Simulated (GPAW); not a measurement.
# Bands by layer and vacuum level of trilayer MgCl2, part 3 of 3

Aim: the bands that angle-resolved photoemission would see on trilayer MgCl2, and the vacuum level.

GPAW 26.7.0; DFT, PBEsol, PAW datasets of GPAW, plane waves, scalar-relativistic.

So far, gap on the k-mesh (eV): step 2 (relaxing the atoms) 4.96.

### 3. Bands by layer (continued)

Peaks of A(k,E) at the labelled points: for each region the eleven nearest the zero at most, each over 6 % of that point's highest, and the highest may be left out; weight and spread sum the levels within three half widths or 0.3 eV, so near peaks share levels. Peaks of the spectral function, the first 40 of 95 rows:

| point | weight on | E (eV) | A (1/eV) | weight near the peak | rms spread of levels (eV) |
| --- | --- | --- | --- | --- | --- |
| M | total | -2.87 | 10.9 | 3 | 0.055 |
| M | total | -1.87 | 8.44 | 3 | 0.077 |
| M | total | -1.77 | 9.589 | 3 | 0.077 |
| M | total | -1.69 | 8.987 | 3 | 0.077 |
| M | total | -1.37 | 9.958 | 3 | 0.066 |
| M | total | -1.31 | 10.91 | 3 | 0.066 |
| M | total | -1.23 | 10.04 | 7 | 0.181 |
| M | total | -0.93 | 29.98 | 7 | 0.105 |
| M | total | -0.53 | 8.414 | 3 | 0.089 |
| M | total | -0.43 | 8.953 | 3 | 0.089 |
| M | total | -0.33 | 8.24 | 3 | 0.089 |
| M | top | -2.85 | 2.562 | 0.603 | 0.047 |
| M | top | -1.77 | 2.216 | 0.557 | 0.068 |
| M | top | -1.31 | 2.538 | 0.589 | 0.057 |
| M | top | -1.23 | 2.026 | 1.231 | 0.181 |
| M | top | -0.91 | 7.131 | 1.331 | 0.026 |
| M | top | -0.53 | 1.546 | 0.545 | 0.078 |
| M | top | -0.43 | 2.073 | 0.545 | 0.078 |
| M | top | 6.73 | 2.067 | 0.944 | 0.134 |
| M | top | 7.01 | 4.078 | 0.944 | 0.134 |
| M | middle | -2.93 | 3.563 | 0.947 | 0.067 |
| M | middle | -2.79 | 3.201 | 0.947 | 0.067 |
| M | middle | -1.87 | 3.209 | 0.93 | 0.094 |
| M | middle | -1.69 | 3.317 | 0.93 | 0.094 |
| M | middle | -1.39 | 3.569 | 1.401 | 0.189 |
| M | middle | -1.23 | 3.413 | 2.057 | 0.182 |
| M | middle | -0.95 | 7.605 | 1.966 | 0.119 |
| M | middle | -0.53 | 3.034 | 0.921 | 0.108 |
| M | middle | -0.33 | 3.189 | 0.921 | 0.108 |
| M | middle | 6.73 | 5.429 | 0.862 | 0.037 |
| Γ | total | -1.95 | 7.444 | 3 | 0.116 |
| Γ | total | -1.83 | 8.196 | 3 | 0.116 |
| Γ | total | -1.67 | 7.729 | 3 | 0.116 |
| Γ | total | -1.31 | 34.59 | 6 | 0.016 |
| Γ | total | -0.87 | 7.241 | 2 | 0.127 |
| Γ | total | -0.63 | 7.348 | 3 | 0.197 |
| Γ | total | -0.39 | 7.767 | 4 | 0.217 |
| Γ | total | -0.09 | 32.5 | 6 | 0.021 |
| Γ | total | 4.97 | 6.412 | 1 | 0 |
| Γ | total | 5.31 | 6.619 | 1 | 0 |

The planar mean, electrostatic potential oscillates, so the rows of the table below give means over windows of 1 Å about each position, cut where the curve ends. Its maxima inside the range that stand out by 2 % of the span (Å: eV): 8.3: 0.958, 9.4: 0.968, 11.7: 7.76, 13.9: 0.943, 15.1: 0.943, 17.3: 7.76, 19.6: 0.968, 20.7: 0.958. Its minima: 7.6: -6.50, 8.8: -1.26, 10.1: -6.48, 13.3: -6.35, 14.5: -1.28, 15.7: -6.35, 18.8: -6.48, 20.2: -1.26, 21.4: -6.50.

From the valence-band maximum. Planar mean, electrostatic potential against z; means over each step:

| z (Å) | planar mean, electrostatic potential (eV) |
| --- | --- |
| 0 | 8.05 |
| 1 | 8.05 |
| 2 | 8.05 |
| 3 | 8.05 |
| 4 | 8.05 |
| 5 | 8.04 |
| 6 | 7.77 |
| 7 | 1.76 |
| 8 | -1.69 |
| 9 | -0.253 |
| 10 | -3.13 |
| 11 | 5.51 |
| 12 | 7.14 |
| 13 | -2.03 |
| 14 | -0.223 |
| 15 | -0.236 |
| 16 | -1.95 |
| 17 | 7.17 |
| 18 | 5.44 |
| 19 | -3.12 |
| 20 | -0.262 |
| 21 | -1.74 |
| 22 | 1.88 |
| 23 | 7.78 |
| 24 | 8.04 |
| 25 | 8.05 |
| 26 | 8.05 |
| 27 | 8.05 |
| 28 | 8.05 |

The DOS has structure finer than the step of the table below, so its rows give means over 1 eV, whole bins alone (the curve runs from -14.3 to 7.99 eV). Peaks (eV: height): -12.6: 37.7, -2.6: 10.6, -1.3: 22.2, -0.8: 22.4, -0.1: 22.1, 7.0: 8.03.

The DOS by E, zero at the valence-band maximum; means over each step:

| E (eV) | DOS (states/eV/cell) |
| --- | --- |
| -13 | 10.7 |
| -12 | 1.33 |
| -11 | 0 |
| -10 | 0 |
| -9 | 0 |
| -8 | 0 |
| -7 | 0 |
| -6 | 0 |
| -5 | 0 |
| -4 | 0 |
| -3 | 3.30 |
| -2 | 8.02 |
| -1 | 15.3 |
| 0 | 9.37 |
| 1 | 0 |
| 2 | 0 |
| 3 | 0 |
| 4 | 0 |
| 5 | 0.230 |
| 6 | 1.50 |
| 7 | 5.59 |

Electrostatic potential energy averaged over the atom's compensation charge by atom:

| atom | electrostatic potential energy averaged over the atom's compensation charge (eV) |
| --- | --- |
| Cl1 | -192 |
| Mg2 | -58 |
| Cl3 | -192 |
| Cl4 | -192 |
| Mg5 | -58 |
| Cl6 | -192 |
| Cl7 | -192 |
| Mg8 | -58 |
| Cl9 | -192 |

States with weight above 0.08 nearest the zero at M of the zone, within the window kept, -2.9 to 7.2 eV (levels that the program groups as degenerate share a row):

| E (eV) | weight, total | weight, top | weight, middle |
| --- | --- | --- | --- |
| -1.68 | 1.00 | 0.13 | 0.47 |
| -1.38 | 1.00 | 0.12 | 0.49 |
| -1.31 | 1.00 | 0.29 | 0.01 |
| -1.22 | 1.00 | 0.18 | 0.44 |
| -0.97 | 2.00 | 0.20 | 0.83 |
| -0.93 | 2.00 | 0.44 | 0.29 |
| -0.90 | 2.00 | 0.69 | 0.41 |
| -0.54 | 1.00 | 0.17 | 0.43 |
| -0.42 | 1.00 | 0.26 | 0.01 |
| -0.32 | 1.00 | 0.11 | 0.48 |

States with weight above 0.08 nearest the zero at Γ of the zone, within the window kept, -2.9 to 7.2 eV (levels that the program groups as degenerate share a row):

| E (eV) | weight, total | weight, top | weight, middle |
| --- | --- | --- | --- |
| -1.68 | 1.00 | 0.22 | 0.33 |
| -1.32 | 2.00 | 0.17 | 1.02 |
| -1.30 | 2.00 | 0.44 | 0.20 |
| -1.28 | 2.00 | 0.54 | 0.67 |
| -0.88 | 1.00 | 0.20 | 0.34 |
| -0.62 | 1.00 | 0.32 | 0.03 |
| -0.39 | 1.00 | 0.15 | 0.39 |
| -0.11 | 2.00 | 0.28 | 0.94 |
| -0.08 | 2.00 | 0.55 | 0.00 |
| -0.05 | 2.00 | 0.27 | 0.93 |

States with weight above 0.08 nearest the zero at X of the zone, within the window kept, -2.9 to 7.2 eV (levels that the program groups as degenerate share a row):

| E (eV) | weight, total | weight, top | weight, middle |
| --- | --- | --- | --- |
| -1.14 | 1.00 | 0.00 | 0.01 |
| -0.92 | 1.00 | 0.11 | 0.38 |
| -0.80 | 1.00 | 0.20 | 0.01 |
| -0.69 | 1.00 | 0.10 | 0.39 |
| -0.62 | 1.00 | 0.18 | 0.37 |
| -0.43 | 1.00 | 0.29 | 0.02 |
| -0.27 | 1.00 | 0.13 | 0.43 |
| -0.01 | 1.00 | 0.04 | 0.53 |
| 0.00 | 1.00 | 0.10 | 0.29 |
| 0.00 | 1.00 | 0.86 | 0.12 |

The largest force component on a free atom is 0.005 eV/Å, so the atoms are at rest for these settings too.

### 4. Outcome

```json
{
  "ionisation potential": "8.05 eV",
  "electron affinity (Kohn–Sham)": "3.08 eV"
}
```

**Reading.** The valence top of trilayer MgCl2 lies 8.05 eV below the vacuum and the lowest empty level 3.08 eV. The gap on the path is indirect, from X to Γ. The structure comes from a computed Materials Project entry, not from a measurement. The in-plane lattice is the parent's, not this functional's own, and band edges are sensitive to such strain. The affinity uses the Kohn–Sham gap, which is too small, so the true affinity is lower and the true ionisation potential usually higher.

What the underlying runs cost (GPAW, PBEsol, MgCl2, 9 atoms, cutoff 420 eV), all on 4 MPI ranks of AMD EPYC 9R45 (Zen 5), shared host:

| run | k-mesh | wall time |
| --- | --- | --- |
| relaxation | 6×6×1 | 40 s |
| SCF and bands | 8×8×1 | 2.2 min |

[Logs are printed without paths, hosts, clocks, repeated set-up lines and the standing remarks that a program may print on its own settings, such as how far it seeks lower states.]

[Hosts, paths, dates, database ids (printed as entryN), source tags and the programs' standing remarks are cut or masked in the printed files.]

[Maps of the electrostatic potential energy from the unnamed code leave out the sawtooth potential of an applied field or a dipole correction, so their vacuum need not be flat; work functions include it.]
